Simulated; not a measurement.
## λ, α²F and ρ(T) of NiTe2 (P-3m1)

Question: is the lattice of NiTe2 (P-3m1) stable, and if so, what are its coupling constant and resistivity?

Program: an electronic-structure code. Level of theory: DFT PBEsol, scalar-relativistic, plane waves, PAW; PAW set soft_1. Results are calculated unless marked as measured.

The experiments to compare with:

“Topological Type-II Dirac Fermions Approaching the Fermi Level in a Transition Metal Dichalcogenide NiTe2” (2018, arxiv:1808.07610) reports for NiTe2, by low-temperature heat capacity (single crystal grown from Te solution): Sommerfeld coefficient γ (electronic specific heat coefficient) 5.71 mJ/(mol K²).

Most raw output is cut from this account.

### Step 1. The starting structure

It takes space group P-3m1 (No. 164, trigonal). Conventional cell: a = 3.861 Å, b = 3.861 Å, c = 5.297 Å, α = 90.00°, β = 90.00°, γ = 120.00°. Nearest to Ni lie 6 Te at 2.59 Å. Nearest to Te lie 3 Ni at 2.59 Å. Farther neighbours and most contacts between anions are not listed.

Coordinates:

```cif
data_structure
_symmetry_space_group_name_H-M 'P-3m1'
_symmetry_Int_Tables_number 164
_cell_length_a 3.8610
_cell_length_b 3.8610
_cell_length_c 5.2970
_cell_angle_alpha 90.000
_cell_angle_beta 90.000
_cell_angle_gamma 120.000
_cell_volume 68.38
loop_
_atom_site_label
_atom_site_type_symbol
_atom_site_symmetry_multiplicity
_atom_site_Wyckoff_symbol
_atom_site_fract_x
_atom_site_fract_y
_atom_site_fract_z
_atom_site_occupancy
Ni1 Ni 1 a 0.00000 0.00000 0.00000 1
Te1 Te 2 d 0.33333 0.66667 0.25000 1
```

### Step 2. Relaxing cell and atoms

The structure is brought to rest under this functional.

Input file input.yaml:

```yaml
crystal:
  lattice:
    - [3.861, 0.0, 0.0]
    - [-1.9305, 3.343724084, 0.0]
    - [0.0, 0.0, 5.297]
  atoms:
    - { symbol: Ni, position: [0.0, 0.0, 0.0] }
    - { symbol: Te, position: [0.3333333333, 0.6666666667, 0.25] }
    - { symbol: Te, position: [0.6666666667, 0.3333333333, 0.75] }
kpoints:
  mp_grid: { grid: [9, 9, 6] }
hamiltonian:
  xc: pbesol
  pseudopotentials: { kind: paw, paw: { folder: soft_1 }, xc_functional: pbe }
scf:
  occupations: { method: gaussian, width: 0.1 }
output:
  forces: true
  stress: true
  eigenvalues: true
  write_density: true
  write_potential: true
  elf: true
  volumetric_format: npy
relax:
  adjacent_minimum: "off"
  f_tol: 0.005
  max_steps: 80
  cell: { stress_tol: 0.05 }
```

On the command line:

```bash
> dft run input.yaml --threads 4 --pin off --max-ram 12288MiB --backend cpu --events-out ev --progress --plain --runs-dir out
```

Elapsed: 11 s, on 4 threads of Intel Xeon Platinum 8488C (Sapphire Rapids), shared host; peak memory 0.51 GiB.

This run has no spin polarisation, although Ni can carry a moment.

Relaxation path:

```tsv
step	energy less that of the first step (eV)	largest force component (eV/Å)	pressure (GPa)	volume (Å³)
1	0.0000	0.2693	-3.23	68.38
2	-0.0096	0.0381	3.02	62.80
3	-0.0292	0.1411	-0.06	66.01
4	-0.0323	0.0355	0.02	65.51
5	-0.0325	0.0028	-0.03	65.43
6*	-0.0316	0.0026	-0.03	65.43
```

Relaxation steps marked * repeat the geometry before them on a plane-wave basis chosen anew for their cell, so energy and pressure can jump there.

Forces are held to the 12 operations that the run works with; a distortion that breaks them can't arise in this run.

```tsv
conventional cell, symmetrised	before	after	change
a (Å)	3.861	3.837	-0.6 %
b (Å)	3.861	3.837	-0.6 %
c (Å)	5.297	5.132	-3.1 %
volume (Å³/atom)	22.79	21.81	-4.3 %
```

The relaxed structure:

```xyz
3
Lattice="3.8368 0.0000 0.0000 -1.9184 3.3228 0.0000 0.0000 0.0000 5.1321" Properties=species:S:1:pos:R:3 pbc="T T T"
Ni    0.0000    0.0000    0.0000
Te    0.0000    2.2152    1.2908
Te    1.9184    1.1076    3.8413
```

This step gave:

* pressure: -0.02691 GPa
* volume per atom: 21.81 Å³/atom
* metallic on mesh: yes
* gap on the k-mesh: 0 eV

Valence density in the ac plane at fractional y = 0.333, with atoms of Te within 0.2 Å of it. It is the smooth field of the valence electrons, not physical close to the nuclei.

Values in e/Å³, 18 rows by 14 columns, each cell a mean:
```
 0  0  0  0  0  0  0  0  0  0  0  0  0  0
 0  0  0  0  0  0  0  1  1  1  1  1  0  0
 0  0  0  0  0  0  1  2  4  7  6  3  1  0
 0  0  0  0  0  0  1  4  9 14 12  5  1  1
 0  0  0  0  0  0  1  4 10 16 13  6  2  1
 0  0  0  0  0  0  1  2  6  9  8  4  1  0
 0  0  0  0  0  0  0  1  2  3  2  1  1  0
 0  0  0  0  0  0  0  0  1  1  1  0  0  0
 0  0  0  0  0  0  0  0  0  0  0  0  0  0
 0  0  0  0  0  0  0  0  0  0  0  0  0  0
 0  0  0  0  0  0  0  0  0  0  0  0  0  0
 0  0  0  0  0  0  0  0  0  0  0  0  0  0
 0  0  0  0  0  0  0  0  0  0  0  0  0  0
 0  0  0  0  0  0  0  0  0  0  0  0  0  0
 0  0  0  0  0  0  0  0  0  0  0  0  0  0
 0  0  0  0  0  0  0  0  0  0  0  0  0  0
 0  0  0  0  0  0  0  0  0  0  0  0  0  0
 0  0  0  0  0  0  0  0  0  0  0  0  0  0
```
Columns run along a (3.8 Å), rows up along c (5.1 Å). Atoms in or near the plane, at fractional coordinates: Te at (0.67, 0.75).

ELF in the ac plane at fractional y = 0.333, with atoms of Te within 0.2 Å of it. It is the smooth field of the valence electrons, not physical close to the nuclei.

Ten even steps from '0' (0.04) to '9' (0.62), each cell a mean:
```
32223577666776
53234786555678
74336875212478
85347873000268
84237873000268
73126885201378
52014887545688
31112689888997
22222368999974
45654334566432
68887421222123
89998631000025
89998741000136
99999751000136
89998741000136
78887531000124
45555432222233
33333344545544
```
Columns run along a (3.8 Å), rows up along c (5.1 Å). Atoms in or near the plane, at fractional coordinates: Te at (0.67, 0.75).

Electrostatic potential energy in the ac plane at fractional y = 0.333, with atoms of Te within 0.2 Å of it. With pseudopotentials it is smooth inside the atoms' cores, unlike the true potential.

Ten even steps from '_' (-20 eV) to '@' (16 eV), each cell a mean:
```
@@%%%%%%@@@@%%##++==++**%%%%
@@@@@@@@@@%%##--______::**%%
%%@@@@@@@@##==__::==--__::**
%%@@@@@@@@**::..##@@@@--__++
%%@@@@@@@@**....%%@@@@==__++
%%@@@@@@@@##--__==##**....**
@@@@@@@@@@%%**..________==##
@@@@@@@@@@@@%%**==----++##%%
@@@@@@@@@@@@@@%%%%####%%@@@@
@@@@@@@@@@@@@@@@@@@@@@@@@@@@
@@%%%%%%@@@@@@@@@@@@@@@@@@@@
%%%%####%%@@@@@@@@@@@@@@@@@@
%%##**####%%@@@@@@@@@@@@@@@@
%%##****##%%@@@@@@@@@@@@@@@@
%%######%%%%@@@@@@@@@@@@@@@@
%%%%##%%%%@@@@@@@@@@@@@@@@@@
%%%%%%%%%%@@@@@@@@@@@@@@@@@@
%%%%%%%%%%@@@@@@%%%%%%%%@@@@
```
Columns run along a (3.8 Å; values clipped at the 3rd and 97th percentile), rows up along c (5.1 Å). Atoms in or near the plane, at fractional coordinates: Te at (0.67, 0.75).

The largest force is now 0.0026 eV/Å and the largest stress component 0.043 GPa.

### Step 3. Relaxing tightly for phonons

Phonons are second derivatives about the minimum, so the remaining forces must be small: the thresholds are tightened.

input.yaml, the sections that differ from step 2:

```yaml
crystal:
  lattice:
    - [3.8367924128, 0.0, 0.0]
    - [-1.9183962064, 3.3227596985, 0.0]
    - [0.0, 0.0, 5.1320537168]
  atoms:
    - { symbol: Ni, position: [0.0, 0.0, 0.0] }
    - { symbol: Te, position: [0.3333333333, 0.6666666667, 0.2515129592] }
    - { symbol: Te, position: [0.6666666667, 0.3333333333, 0.7484870408] }
scf:
  occupations: { method: methfessel_paxton, width: 0.2 }
relax:
  adjacent_minimum: "off"
  f_tol: 0.001
  max_steps: 60
  cell: { stress_tol: 0.01 }
# kpoints, hamiltonian, output: as in step 2
```

Run time: 9.8 s. Hardware: 4 threads; peak memory 0.48 GiB; 35 s of CPU time.

Little changed from the start: no atom moved by 0.005 Å and no cell edge by 0.1 %.

This step gave:

```
pressure : 3.49e-4 GPa
```

Valence density in the ac plane at fractional y = 0.333, with atoms of Te within 0.2 Å of it. It is the smooth field of the valence electrons, not physical close to the nuclei.

Ten steps, logarithmic in the rise over the least value, from '_' (0 e/Å³) to '@' (16 e/Å³), each cell a mean:
```
............::::::::::::::..
..........::::--======--::::
..........::--++##%%##**--::
....__....::--**%%@@@@##==--
....____..::--##@@@@@@##++--
..______..::--++##%%%%**==::
..________..::==++****==--::
__________....::------::::..
____________....::::::....__
__________________..________
..........__________________
..::::::....______________..
..::::::::..______________..
::::::::::....____________..
::::::::::....____________..
::::::::::....____________..
..::::::::....__________....
..::::::....................
```
Columns run along a (3.8 Å), rows up along c (5.1 Å). Atoms in or near the plane, at fractional coordinates: Te at (0.67, 0.75).

ELF in the ac plane at fractional y = 0.333, with atoms of Te within 0.2 Å of it. It is the smooth field of the valence electrons, not physical close to the nuclei.

Ten even steps from '0' (0.04) to '9' (0.62), each cell a mean:
```
32223577666776
53234786555678
74336875212478
85347873000268
84237873000268
73126875201378
52014887545688
31112689888997
22222368999974
45654334566432
68887421222123
89998631000025
89998741000136
99999751000136
89998741000136
78887531000124
45555432222233
33333344545444
```
Columns run along a (3.8 Å), rows up along c (5.1 Å). Atoms in or near the plane, at fractional coordinates: Te at (0.67, 0.75).

Electrostatic potential energy in the ac plane at fractional y = 0.333, with atoms of Te within 0.2 Å of it. With pseudopotentials it is smooth inside the atoms' cores, unlike the true potential.

Ten even steps from '0' (-20 eV) to '9' (16 eV), each cell a mean:
```
98889987545688
99999873000268
89999740243026
89999621799305
89999611899404
89999730476116
99999861000047
99999986433578
99999998877899
99999999999999
98889999999999
88778999999999
87677899999999
87667899999999
87778899999999
88788999999999
88888999999999
88888999888899
```
Columns run along a (3.8 Å; values clipped at the 3rd and 97th percentile), rows up along c (5.1 Å). Atoms in or near the plane, at fractional coordinates: Te at (0.67, 0.75).

The largest force is now 4.5e-5 eV/Å and the largest stress component 0.0015 GPa, small enough for phonons.

### Step 4. Lattice stability: q 2×2×2, k 6×6×4

Couplings are defined for a stable lattice alone, so phonons come first.

Input file input.yaml:

```yaml
crystal:
  lattice:
    - [3.8358833166, 0.0, 0.0]
    - [-1.9179416583, 3.3219723982, 0.0]
    - [0.0, 0.0, 5.133806882]
  atoms:
    - { symbol: Ni, position: [0.0, 0.0, 0.0] }
    - { symbol: Te, position: [0.3333333333, 0.6666666667, 0.2514370087] }
    - { symbol: Te, position: [0.6666666667, 0.3333333333, 0.7485629913] }
kpoints:
  mp_grid: { grid: [6, 6, 4] }
hamiltonian:
  xc: pbesol
  pseudopotentials: { kind: paw, paw: { folder: soft_1 }, xc_functional: pbe }
scf:
  occupations: { method: methfessel_paxton, width: 0.2 }
output:
  eigenvalues: true
phonons:
  method: dfpt
  qmesh: [2, 2, 2]
  temperatures: { t_max: 1000, t_step: 50 }
  qpath:
    path:
      - [[0.0, 0.0, 0.0], [0.5, 0.0, 0.0], [0.33333333, 0.33333333, 0.0], [0.0, 0.0, 0.0], [0.0, 0.0, 0.5], [0.5, 0.0, 0.5], [0.33333333, 0.33333333, 0.5], [0.0, 0.0, 0.5]]
      - [[0.5, 0.0, 0.5], [0.5, 0.0, 0.0]]
      - [[0.33333333, 0.33333333, 0.5], [0.33333333, 0.33333333, 0.0]]
    npoints: 10
```

Run time: 48 s. Hardware: 4 threads; peak memory 0.67 GiB.

Numbers from this step:

* zero point energy: 0.07539 eV/cell
* share of imaginary modes in the plain interpolation between solved wavevectors: 0
* highest frequency, solved or plainly interpolated: 227.3 cm⁻¹
* Debye temperature (second moment): 276 K

Solved on the 2×2×2 mesh alone; all other wavevectors are interpolated. The phonon branches at the labelled points (cm⁻¹):

```tsv
point	branch 1	branch 2	branch 3	branch 4	branch 5	branch 6	branch 7	branch 8	branch 9
Γ	0	0	0	98	98	158	208	227	227
halfway	48	50	85	104	116	138	201	221	226
M	80	83	95	102	113	140	197	215	223
halfway	85	91	94	100	115	136	197	216	222
K	90	90	95	111	111	132	196	219	219
halfway	54	62	89	109	116	134	199	220	224
Γ	0	0	0	98	98	158	208	227	227
halfway	24	24	45	100	100	149	204	224	224
A	34	34	68	103	103	138	200	222	222
halfway	40	54	82	98	124	137	199	222	225
L	68	70	78	95	133	148	200	222	226
halfway	69	85	89	98	128	143	199	222	224
H	76	93	93	117	117	136	198	222	222
halfway	47	57	87	103	123	138	199	222	225
A	34	34	68	103	103	138	200	222	222
jump to L	68	70	78	95	133	148	200	222	226
halfway	74	78	91	93	124	144	199	219	224
M	80	83	95	102	113	140	197	215	223
jump to H	76	93	93	117	117	136	198	222	222
halfway	85	92	92	113	113	134	197	220	220
K	90	90	95	111	111	132	196	219	219
```

Lowest modes at the softest wavevector of the mesh. Modes at q = (0.000, 0.000, 0.500), with each element's share of the kinetic energy:

```tsv
mode	frequency (cm⁻¹)	Ni %	Te %
1	34.5	17	83
2	34.5	17	83
3	68.4	17	83
4	102.7	0	100
5	102.7	0	100
6	138.2	0	100
```

Displacements in mode 2 (34.5 cm⁻¹), the largest set to 1, in the home cell:
```
Ni1  0.96  0.00  0.00
Te2  1.00  0.00  0.00
Te3 -1.00  0.00  0.00
```

Displacements in mode 5 (102.7 cm⁻¹), the largest set to 1, in the home cell:
```
Ni1  0.00  0.00  0.00
Te2 -0.75 -1.00  0.00
Te3 -0.75 -1.00  0.00
```

Among the solved wavevectors the lowest mode, translations apart, is 34.5 cm⁻¹, so these are real on this k mesh.

### Step 5. Electron–phonon run: q 2×2×2, k 6×6×4, scattering 8×8×8

A first run on coarse meshes.

Edit input.yaml of step 4 so:

```diff
@@ -28 +28,6 @@
     npoints: 10
+  electrical_resistivity:
+    mesh: [8, 8, 8]
+    temperatures: [20.0, 50.0, 77.0, 100.0, 150.0, 200.0, 300.0, 400.0, 600.0, 800.0]
+  superconductivity: { mesh: [8, 8, 8], eliashberg_equations: false }
+  electron_occupations: "off"
```

Wall time 83 s (4 threads); peak memory 0.93 GiB; 5 min of CPU time.

Numbers from this step:

| Item | Value |
| --- | --- |
| resistivity at 300 K | 19.91 μΩ cm, mean of the axes |
| coupling constant λ | 0.4665 |
| density of states at the Fermi level | 0.8149 states/eV a spin and cell |
| log mean phonon energy ħω_log | 10.7 meV |
| transport coupling constant λ_tr | 0.479, 0.479, 0.4853 (xx, yy, zz) |
| Drude plasma energy | 5.141, 5.141, 5.444 eV (xx, yy, zz) |
| resistivity times mean free path | 12.9, 12.9, 11.89 × 10⁻¹⁶ Ω m² (xx, yy, zz) |
| second-moment phonon energy ħω₂ | 13.67 meV |

Resistivity, by row:

```tsv
T (K)	ρ_xx (μΩ cm)	ρ_yy	ρ_zz	ρ by Ziman's lowest order, mean	ρ by relaxation times, mean	within 2 % of the coarser mesh
20	0.1357	0.1357	0.1254	0.2071	0.1506	no
50	1.742	1.742	1.536	1.98	1.729	no
77	3.832	3.832	3.392	4.062	3.749	no
100	5.659	5.659	5.029	5.864	5.512	no
150	9.533	9.533	8.502	9.71	9.248	no
200	13.29	13.29	11.86	13.48	12.87	no
300	20.66	20.66	18.41	20.89	19.96	no
400	27.89	27.89	24.81	28.17	26.89	no
600	42.08	42.08	37.26	42.46	40.46	no
800	56.08	56.08	49.43	56.57	53.79	no
```

Some states were left unconverged by the eigensolver. By its own test the run is not converged in the mesh. λ = 0.467 and 19.9 μΩ cm at 300 K. The run's own test puts 61 % between its two finest meshes on the component of the resistivity at 300 K that moves most, so it is not converged. By the run's own test λ moves by 27 % between its two finest scattering meshes.

(Continued in part 2 of 2.)

[Logs are printed without paths, hosts, clocks, repeated set-up lines and the standing remarks that a program may print on its own settings, such as how far it seeks lower states.]

[Hosts, paths, dates, database ids (printed as entryN), source tags and the programs' standing remarks are cut or masked in the printed files.]
